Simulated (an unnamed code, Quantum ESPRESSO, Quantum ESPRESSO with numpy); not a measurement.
# Quantum ESPRESSO and the unnamed code on the carriers of CdBr2, part 3 of 4

How far can the band-edge numbers of CdBr2 be trusted? Compute them twice, with different programs.

Quantum ESPRESSO 7.5 and the unnamed code; DFT LDA, scalar-relativistic, plane waves, GBRV ultrasoft pseudopotentials (the session's first sound run).

So far. Step 2 (Ground state, Quantum ESPRESSO): At this level the gap is 2.55 eV on the k-mesh of the self-consistent run, which can miss the band edges. Step 4 (Effective masses, Quantum ESPRESSO): The refined gap is 2.549 eV, within a few meV of the value on the ground-state mesh.

The database entry behind the starting cell has ideal inner coordinates that were not refined, so it need not match the best structure at ambient conditions.

### Step 5. Transport from the interpolated bands, Quantum ESPRESSO

The bands are interpolated by star functions and summed on a fine mesh. With rigid bands and one relaxation time τ, the Seebeck coefficient is free of τ and the conductivities scale with it.

This step: DFT LDA, scalar-relativistic, plane waves, GBRV ultrasoft pseudopotentials (Quantum ESPRESSO with numpy post-processing).

This step gave:

- hole density-of-states mass at 300 K: 8.04 m_e, all valleys
- electron density-of-states mass at 300 K: 0.231 m_e, all valleys; rough where light
- gap used: 2.549 eV

Mean of the diagonal. The Seebeck coefficient by n-type doping:

| n-type doping (cm^-3) | 300 K (μV/K) | 600 K (μV/K) | 900 K (μV/K) |
| --- | --- | --- | --- |
| 1.0e17 | -501 | -594 | -652 |
| 1.0e18 | -305 | -396 | -454 |
| 3.0e18 | -216 | -304 | -361 |
| 1.0e19 | -130 | -207 | -261 |
| 3.0e19 | -71.7 | -130 | -178 |
| 1.0e20 | -34.7 | -70.1 | -110 |
| 3.0e20 | -28.4 | -59.2 | -90.9 |
| 1.0e21 | -28.4 | -55.3 | -78.1 |

Mean of the diagonal. Table of Seebeck coefficient by p-type doping:

| p-type doping (cm^-3) | 300 K (μV/K) | 600 K (μV/K) | 900 K (μV/K) |
| --- | --- | --- | --- |
| 1.0e17 | 949 | 1032 | 1070 |
| 1.0e18 | 751 | 833 | 872 |
| 3.0e18 | 656 | 738 | 777 |
| 1.0e19 | 553 | 635 | 674 |
| 3.0e19 | 458 | 540 | 579 |
| 1.0e20 | 356 | 437 | 475 |
| 3.0e20 | 264 | 343 | 381 |
| 1.0e21 | 170 | 242 | 278 |

Settings: bands on 12×12×12 points, 1086 star functions (5 a point), sums on 81×81×81; no shift of the gap.

### Step 6. Deformation potentials, Quantum ESPRESSO

Levels of different cells share no zero. Differences between bands need none; single edges are taken against the potential at the nuclei.

This step gave:

- modulus for uniform scaling (Voigt): 25.8 GPa
- conduction volume potential: -2.183 eV, from the electrostatic potential at the nuclei
- valence volume potential: -1.855 eV, from the electrostatic potential at the nuclei
- longitudinal constants: 55.8, 55.8, 26.4 GPa, along x, y and z of the run's Cartesian frame, ions relaxed
- effective acoustic potentials: 2.25, 2.35 eV, electrons and holes, as the scattering model takes them: the volume part, with a shear part where a uniaxial potential or b and d were obtained; below cubic symmetry the r.m.s. over the strain directions that were run, each counted once
- bulk modulus: 21.7 GPa
- volume deformation potential of the gap: -0.329 eV, dE_gap/dlnV
- pressure coefficient of the gap: -57.8 meV/GPa

Central differences at +-0.01; hydro per unit volume strain; mean over a degenerate set; potential at the nuclei: smooth potential under a Gaussian of 0.2 Å, mean over atoms; neither reference gives absolute potentials. Deformation, by row:

| strain | band | point | kx (Å⁻¹) | ky (Å⁻¹) | kz (Å⁻¹) | dE/d(strain), from the electrostatic potential at the nuclei (eV) | the same from the deepest semicore band (eV) | lowest branch less the mean (eV) | highest branch less the mean (eV) |
| --- | --- | --- | --- | --- | --- | --- | --- | --- | --- |
| hydro | conduction | Γ | 0 | 0 | 0 | -2.183 | - | - | - |
| hydro | conduction | F | -0.802 | -0.463 | 0.344 | 0.722 | - | - | - |
| hydro | valence | Γ-S_0 0.51 | 0.28 | -0.485 | 0 | -1.855 | - | - | - |
| xx | conduction | Γ | 0 | 0 | 0 | -3.186 | - | - | - |
| xx | conduction | F | -0.802 | -0.463 | 0.344 | 1.473 | - | - | - |
| xx | conduction | F | 0 | 0.926 | 0.344 | -1.358 | - | - | - |
| xx | valence | Γ-S_0 0.51 | 0.28 | -0.485 | 0 | -1.535 | - | - | - |
| xx | valence | Γ-S_0 0.51 | -0.56 | 0 | 0 | -0.719 | - | - | - |
| zz | conduction | Γ | 0 | 0 | 0 | -0.052 | - | - | - |
| zz | conduction | F | -0.802 | -0.463 | 0.344 | 1.246 | - | - | - |
| zz | valence | Γ-S_0 0.51 | 0.28 | -0.485 | 0 | -3.055 | - | - | - |

One per cent more volume, by uniform scaling, moves the gap of 2.55 eV by -3 meV.

### Step 7. Zone-centre phonons and dielectric response, Quantum ESPRESSO

Polar scattering is set by the two dielectric constants and the longitudinal optical modes, which linear response at the zone centre gives.

This step: DFT LDA, scalar-relativistic, plane waves, GBRV ultrasoft pseudopotentials (Quantum ESPRESSO 7.5).

ph.in reads:

```
phonons
&INPUTPH
  prefix = 'x'
  outdir = './tmp'
  fildyn = 'g.dyn'
  tr2_ph = 1.0d-16
  epsil  = .true.
/
0.000000000 0.000000000 0.000000000
```

scf.in reads:

```
&CONTROL
  calculation = 'scf'
  prefix      = 'x'
  outdir      = './tmp'
  pseudo_dir  = './pseudo'
  tprnfor     = .true.
  tstress     = .true.
/
&SYSTEM
  ibrav       = 0
  nat         = 3
  ntyp        = 2
  ecutwfc     = 40.0
  ecutrho     = 240.0
  occupations = 'fixed'
  nbnd        = 15
/
&ELECTRONS
  conv_thr         = 1.0d-12
  mixing_beta      = 0.7
  electron_maxstep = 100
/
ATOMIC_SPECIES
 Cd    112.4140  Cd.upf
 Br     79.9040  Br.upf
CELL_PARAMETERS angstrom
     1.958595526    1.130795655    6.094765633
    -1.958595526    1.130795655    6.094765633
     0.000000000   -2.261591308    6.094765633
ATOMIC_POSITIONS crystal
 Cd     0.000000000   0.000000000   0.000000000
 Br     0.248740651   0.248740651   0.248740651
 Br     0.751259349   0.751259349   0.751259349
K_POINTS automatic
 6 6 6 0 0 0
```

Command:

```console
$ OMP_NUM_THREADS=1 mpirun -n 4 ph.x -nk 4 -in ph.in > ph.out
```

What it wrote:

```text
[banner, memory and clock lines left out]
Program PHONON v.7.5

     ./tmp/x.save/

     IMPORTANT: XC functional enforced from input :
     Exchange-correlation= PZ
                           (   1   1   0   0   0   0   0)
     Any further DFT definition will be discarded
     Please, verify this is what you really want

     G-vector sticks info

     Check: negative core charge=   -0.000001

     negative rho (up, down):  2.118E-02 0.000E+00
     Reading collected, re-writing distributed wavefunctions in ./tmp/

     Number and degeneracy of irreps per q-point
       N         xq(1)         xq(2)         xq(3)   N irreps
       1   0.000000000   0.000000000   0.000000000       6
        1   2   1   1   2   2

     Calculation of q =    0.0000000   0.0000000   0.0000000

     phonons

     bravais-lattice index     =            0
     lattice parameter (alat)  =      12.2848  a.u.
     unit-cell volume          =     546.5548 (a.u.)^3
     number of atoms/cell      =            3
     number of atomic types    =            2
     kinetic-energy cut-off    =      40.0000  Ry
     charge density cut-off    =     240.0000  Ry
     convergence threshold     =      1.0E-16
     beta                      =       0.7000
     number of iterations used =            4
     Exchange-correlation= PZ
                           (   1   1   0   0   0   0   0)

     celldm(1)=   12.28481  celldm(2)=    0.00000  celldm(3)=    0.00000
     celldm(4)=    0.00000  celldm(5)=    0.00000  celldm(6)=    0.00000

     crystal axes: (cart. coord. in units of alat)
               a(1) = (  0.3013  0.1739  0.9375 )
               a(2) = ( -0.3013  0.1739  0.9375 )
               a(3) = (  0.0000 -0.3479  0.9375 )

     reciprocal axes: (cart. coord. in units 2 pi/alat)
               b(1) = (  1.6596  0.9582  0.3555 )
               b(2) = ( -1.6596  0.9582  0.3555 )
               b(3) = (  0.0000 -1.9163  0.3555 )

     Atoms inside the unit cell:

     Cartesian axes

     site n.  atom      mass           positions (alat units)
        1  Cd    112.4140   tau(    1) = (    0.00000    0.00000    0.00000  )
        2  Br     79.9040   tau(    2) = (   -0.00000    0.00000    0.69961  )
        3  Br     79.9040   tau(    3) = (    0.00000    0.00000    2.11299  )

     Computing dynamical matrix for
                    q = (   0.0000000   0.0000000   0.0000000 )

     13 Sym.Ops. (with q -> -q+G )

     G cutoff =  917.4632  (  34299 G-vectors)     FFT grid: ( 64, 64, 64)
     G cutoff =  611.6421  (  18635 G-vectors)  smooth grid: ( 50, 50, 50)
     number of k points=    32
                       cart. coord. in units 2pi/alat
        k(    1) = (   0.0000000   0.0000000   0.0000000), wk =   0.0092593
        k(    2) = (   0.0000000  -0.3193839   0.0592571), wk =   0.0555556
        k(    3) = (   0.0000000  -0.6387679   0.1185141), wk =   0.0555556
        k(    4) = (   0.0000000   0.9581518  -0.1777712), wk =   0.0277778
        k(    5) = (  -0.2765946  -0.1596920   0.1185141), wk =   0.0555556
        k(    6) = (  -0.2765946  -0.4790759   0.1777712), wk =   0.1111111
        k(    7) = (  -0.2765946   1.1178438  -0.1185141), wk =   0.1111111
        k(    8) = (  -0.2765946   0.7984598  -0.0592571), wk =   0.1111111
        k(    9) = (  -0.2765946   0.4790759  -0.0000000), wk =   0.0555556
        k(   10) = (  -0.5531892  -0.3193839   0.2370283), wk =   0.0555556
        k(   11) = (  -0.5531892   1.2775357  -0.0592571), wk =   0.1111111
        k(   12) = (  -0.5531892   0.9581518  -0.0000000), wk =   0.0555556
        k(   13) = (   0.8297838   0.4790759  -0.3555424), wk =   0.0277778
        k(   14) = (  -0.0000000  -0.0000000   0.1777712), wk =   0.0185185
        k(   15) = (  -0.0000000  -0.3193839   0.2370283), wk =   0.0555556
        k(   16) = (  -0.0000000   1.2775357  -0.0592571), wk =   0.0555556
[...]
k(   25) = (   1.1063784  -0.0000000  -0.1777712), wk =   0.0555556
        k(   26) = (   0.8297838   0.4790759  -0.1777712), wk =   0.0555556
        k(   27) = (  -0.0000000  -0.0000000   0.3555424), wk =   0.0185185
        k(   28) = (  -0.0000000   1.5969196   0.0592571), wk =   0.0555556
        k(   29) = (  -0.0000000   1.2775357   0.1185141), wk =   0.0555556
        k(   30) = (   1.3829730   0.7984598  -0.2370283), wk =   0.0555556
        k(   31) = (   1.3829730   0.4790759  -0.1777712), wk =   0.0555556
        k(   32) = (   0.0000000   0.0000000  -0.5333136), wk =   0.0092593

     PseudoPot. # 1 for Cd read from file:
     ./pseudo/Cd.upf
     Pseudo is Ultrasoft + core correction, Zval = 12.0
     Using radial grid of  889 points,  6 beta functions with:
                l(1) =   0
                l(2) =   0
                l(3) =   1
                l(4) =   1
                l(5) =   2
                l(6) =   2
     Q(r) pseudized with  6 coefficients,  rinner =    1.000   1.000   1.000
                                                       1.000   1.000

     PseudoPot. # 2 for Br read from file:
     ./pseudo/Br.upf
     Pseudo is Ultrasoft + core correction, Zval =  7.0
     Using radial grid of  879 points,  6 beta functions with:
                l(1) =   0
                l(2) =   0
                l(3) =   1
                l(4) =   1
                l(5) =   2
                l(6) =   2
     Q(r) pseudized with  8 coefficients,  rinner =    1.100   1.100   1.100
                                                       1.100   1.100

     Mode symmetry, D_3d (-3m)  point group:

     Electric field:
     Dielectric constant
     Born effective charges as d Force / d E

     Atomic displacements:
     There are    6 irreducible representations

     Representation     1      1 modes -  To be done

     Representation     2      2 modes -  To be done

     Representation     3      1 modes -  To be done

     Representation     4      1 modes -  To be done

     Representation     5      2 modes -  To be done

     Representation     6      2 modes -  To be done

     Alpha used in Ewald sum =   2.3000

     negative rho (up, down):  2.118E-02 0.000E+00

     Electric Fields Calculation

      thresh= 1.000E-02 alpha_mix =  0.700 |ddv_scf|^2 =  4.396E-07

      thresh= 6.630E-05 alpha_mix =  0.700 |ddv_scf|^2 =  3.047E-07

      thresh= 5.520E-05 alpha_mix =  0.700 |ddv_scf|^2 =  1.110E-09

      thresh= 3.332E-06 alpha_mix =  0.700 |ddv_scf|^2 =  1.158E-11

      thresh= 3.403E-07 alpha_mix =  0.700 |ddv_scf|^2 =  8.296E-13

      thresh= 9.108E-08 alpha_mix =  0.700 |ddv_scf|^2 =  4.741E-14

      thresh= 2.177E-08 alpha_mix =  0.700 |ddv_scf|^2 =  3.149E-15

      thresh= 5.611E-09 alpha_mix =  0.700 |ddv_scf|^2 =  1.432E-17

     End of electric fields calculation

          Dielectric constant in cartesian axis

          (       4.746002884       0.000000000       0.000000000 )
          (       0.000000000       4.746002883      -0.000000000 )
          (       0.000000000      -0.000000000       4.046452173 )

          Effective charges (d Force / dE) in cartesian axis without acoustic sum rule applied (asr)

           atom    1  Cd    Mean Z*:        2.37291
      Ex  (        2.73057       -0.00000       -0.00000 )
      Ey  (       -0.00000        2.73057        0.00000 )
      Ez  (       -0.00000        0.00000        1.65759 )
           atom    2  Br    Mean Z*:       -1.18920
      Ex  (       -1.37204       -0.00000       -0.00000 )
      Ey  (       -0.00000       -1.37204        0.00000 )
      Ez  (        0.00000        0.00000       -0.82351 )
           atom    3  Br    Mean Z*:       -1.18920
      Ex  (       -1.37204       -0.00000        0.00000 )
      Ey  (        0.00000       -1.37204        0.00000 )
      Ez  (        0.00000        0.00000       -0.82351 )

          Effective charges Sum: Mean:       -0.00549
             -0.01351       -0.00000       -0.00000
             -0.00000       -0.01351        0.00000
             -0.00000        0.00000        0.01056

          Effective charges (d Force / dE) in cartesian axis with asr applied:
           atom    1  Cd    Mean Z*:        2.37474
      E*x (        2.73507       -0.00000       -0.00000 )
      E*y (       -0.00000        2.73507        0.00000 )
      E*z (       -0.00000        0.00000        1.65407 )
           atom    2  Br    Mean Z*:       -1.18737
      E*x (       -1.36754       -0.00000        0.00000 )
      E*y (       -0.00000       -1.36754       -0.00000 )
      E*z (        0.00000       -0.00000       -0.82704 )
           atom    3  Br    Mean Z*:       -1.18737
      E*x (       -1.36754        0.00000        0.00000 )
      E*y (        0.00000       -1.36754       -0.00000 )
      E*z (        0.00000       -0.00000       -0.82704 )

     Representation #   1 mode #   1

     Self-consistent Calculation

      thresh= 1.000E-02 alpha_mix =  0.700 |ddv_scf|^2 =  6.155E-06

      thresh= 2.481E-04 alpha_mix =  0.700 |ddv_scf|^2 =  7.986E-06

      thresh= 2.826E-04 alpha_mix =  0.700 |ddv_scf|^2 =  1.207E-08

      thresh= 1.099E-05 alpha_mix =  0.700 |ddv_scf|^2 =  5.250E-10

      thresh= 2.291E-06 alpha_mix =  0.700 |ddv_scf|^2 =  4.081E-11

      thresh= 6.388E-07 alpha_mix =  0.700 |ddv_scf|^2 =  8.462E-13

      thresh= 9.199E-08 alpha_mix =  0.700 |ddv_scf|^2 =  5.097E-14

      thresh= 2.258E-08 alpha_mix =  0.700 |ddv_scf|^2 =  5.867E-16

[...]
End of self-consistent calculation

     Convergence has been achieved

     Representation #   2 modes #   2   3

     Self-consistent Calculation

[...]
End of self-consistent calculation

     Convergence has been achieved

     Representation #   3 mode #   4

     Self-consistent Calculation

[...]
End of self-consistent calculation

     Convergence has been achieved

     Representation #   4 mode #   5

     Self-consistent Calculation

[...]
End of self-consistent calculation

     Convergence has been achieved

     Representation #   5 modes #   6   7

     Self-consistent Calculation

[...]
thresh= 1.574E-09 alpha_mix =  0.700 |ddv_scf|^2 =  3.082E-18

     End of self-consistent calculation

     Convergence has been achieved

     Representation #   6 modes #   8   9

     Self-consistent Calculation

      thresh= 1.000E-02 alpha_mix =  0.700 |ddv_scf|^2 =  5.728E-07

      thresh= 7.568E-05 alpha_mix =  0.700 |ddv_scf|^2 =  8.804E-08

      thresh= 2.967E-05 alpha_mix =  0.700 |ddv_scf|^2 =  7.115E-11

      thresh= 8.435E-07 alpha_mix =  0.700 |ddv_scf|^2 =  2.944E-12

      thresh= 1.716E-07 alpha_mix =  0.700 |ddv_scf|^2 =  4.720E-14

      thresh= 2.173E-08 alpha_mix =  0.700 |ddv_scf|^2 =  1.607E-16

      thresh= 1.268E-09 alpha_mix =  0.700 |ddv_scf|^2 =  6.278E-18

     End of self-consistent calculation

     Convergence has been achieved

     Number of q in the star =    1
     List of q in the star:
          1   0.000000000   0.000000000   0.000000000

          Dielectric constant in cartesian axis

          (       4.746002884       0.000000000       0.000000000 )
          (       0.000000000       4.746002883      -0.000000000 )
          (       0.000000000      -0.000000000       4.046452173 )

          Effective charges (d Force / dE) in cartesian axis without acoustic sum rule applied (asr)

           atom    1  Cd    Mean Z*:        2.37291
      Ex  (        2.73057       -0.00000       -0.00000 )
      Ey  (       -0.00000        2.73057        0.00000 )
      Ez  (       -0.00000        0.00000        1.65759 )
           atom    2  Br    Mean Z*:       -1.18920
      Ex  (       -1.37204       -0.00000       -0.00000 )
      Ey  (       -0.00000       -1.37204        0.00000 )
      Ez  (        0.00000        0.00000       -0.82351 )
           atom    3  Br    Mean Z*:       -1.18920
      Ex  (       -1.37204       -0.00000        0.00000 )
      Ey  (        0.00000       -1.37204        0.00000 )
      Ez  (        0.00000        0.00000       -0.82351 )

          Effective charges Sum: Mean:       -0.00549
             -0.01351       -0.00000       -0.00000
             -0.00000       -0.01351        0.00000
             -0.00000        0.00000        0.01056

          Effective charges (d Force / dE) in cartesian axis with asr applied:
           atom    1  Cd    Mean Z*:        2.37474
      E*x (        2.73507       -0.00000       -0.00000 )
      E*y (       -0.00000        2.73507        0.00000 )
      E*z (       -0.00000        0.00000        1.65407 )
           atom    2  Br    Mean Z*:       -1.18737
      E*x (       -1.36754       -0.00000        0.00000 )
      E*y (       -0.00000       -1.36754       -0.00000 )
      E*z (        0.00000       -0.00000       -0.82704 )
           atom    3  Br    Mean Z*:       -1.18737
      E*x (       -1.36754        0.00000        0.00000 )
      E*y (        0.00000       -1.36754       -0.00000 )
      E*z (        0.00000       -0.00000       -0.82704 )

     Diagonalizing the dynamical matrix

     q = (    0.000000000   0.000000000   0.000000000 )

 **************************************************************************
     freq (    1) =      -0.198052 [THz] =      -6.606290 [cm-1]
     freq (    2) =      -0.198052 [THz] =      -6.606290 [cm-1]
     freq (    3) =      -0.197175 [THz] =      -6.577057 [cm-1]
     freq (    4) =       2.456431 [THz] =      81.937732 [cm-1]
     freq (    5) =       2.456431 [THz] =      81.937732 [cm-1]
     freq (    6) =       3.532381 [THz] =     117.827545 [cm-1]
     freq (    7) =       3.532381 [THz] =     117.827545 [cm-1]
     freq (    8) =       4.506730 [THz] =     150.328318 [cm-1]
     freq (    9) =       4.955440 [THz] =     165.295697 [cm-1]
 **************************************************************************

     Mode symmetry, D_3d (-3m)  point group:

     freq (   1-   1) =         -6.6  [cm-1]   --> A_2u L_2'       I
     freq (   2-   3) =         -6.6  [cm-1]   --> E_u  L_3'       I
     freq (   4-   5) =         81.9  [cm-1]   --> E_g  L_3        R
     freq (   6-   7) =        117.8  [cm-1]   --> E_u  L_3'       I
     freq (   8-   8) =        150.3  [cm-1]   --> A_1g L_1        R
     freq (   9-   9) =        165.3  [cm-1]   --> A_2u L_2'       I
```

Hardware: 4 MPI ranks of Arm Neoverse V1, shared host.

ε∞:

```
4.75 0.00 0.00
0.00 4.75 0.00
0.00 0.00 4.05
```

Born charge (rows field, columns displacement), before the sum rule (e), principal values of the symmetric part by kind of site:

| atom | atoms with these values | low | middle | high | mean |
| --- | --- | --- | --- | --- | --- |
| Cd1 | 1 | 1.66 | 2.73 | 2.73 | 2.37 |
| Br2 | 2 | -1.37 | -1.37 | -0.82 | -1.19 |

In full for Br2:

```
-1.37  0.00  0.00
 0.00 -1.37  0.00
 0.00  0.00 -0.82
```

Normalised displacements of the dynamical-matrix file; no sum rule. Modes at Γ, with each element's share of the kinetic energy (negative means imaginary):

| mode | frequency (cm⁻¹) | symmetry | Cd % | Br % |
| --- | --- | --- | --- | --- |
| 1 | -6.6 | A_2u L_2' I | 41 | 59 |
| 2 | -6.6 | E_u L_3' I | 41 | 59 |
| 3 | -6.6 | E_u L_3' I | 41 | 59 |
| 4 | 81.9 | E_g L_3 R | 0 | 100 |
| 5 | 81.9 | E_g L_3 R | 0 | 100 |
| 6 | 117.8 | E_u L_3' I | 59 | 41 |
| 7 | 117.8 | E_u L_3' I | 59 | 41 |
| 8 | 150.3 | A_1g L_1 R | 0 | 100 |
| 9 | 165.3 | A_2u L_2' I | 59 | 41 |

Displacements in mode 5 (81.9 cm⁻¹), the largest set to 1:
```
Cd1  0.00  0.00  0.00
Br2  1.00  0.00  0.00
Br3 -1.00  0.00  0.00
```

Displacements in mode 9 (165.3 cm⁻¹), the largest set to 1:
```
Cd1  0.00  0.00 -1.00
Br2  0.00  0.00  0.70
Br3  0.00  0.00  0.70
```

The principal values of the ε∞ are 4.05, 4.75 and 4.75. Mean Born charge (rows field, columns displacement), before the sum rule: Cd1 2.37, Br2 -1.19 e.

(Continued in part 4 of 4.)

[Launcher and loader lines and one remark on files are left out of these logs.]

[Logs are printed without paths, hosts, clocks, repeated set-up lines and the standing remarks that a program may print on its own settings, such as how far it seeks lower states.]

[Hosts, paths, dates, database ids (printed as entryN), source tags and the programs' standing remarks are cut or masked in the printed files.]
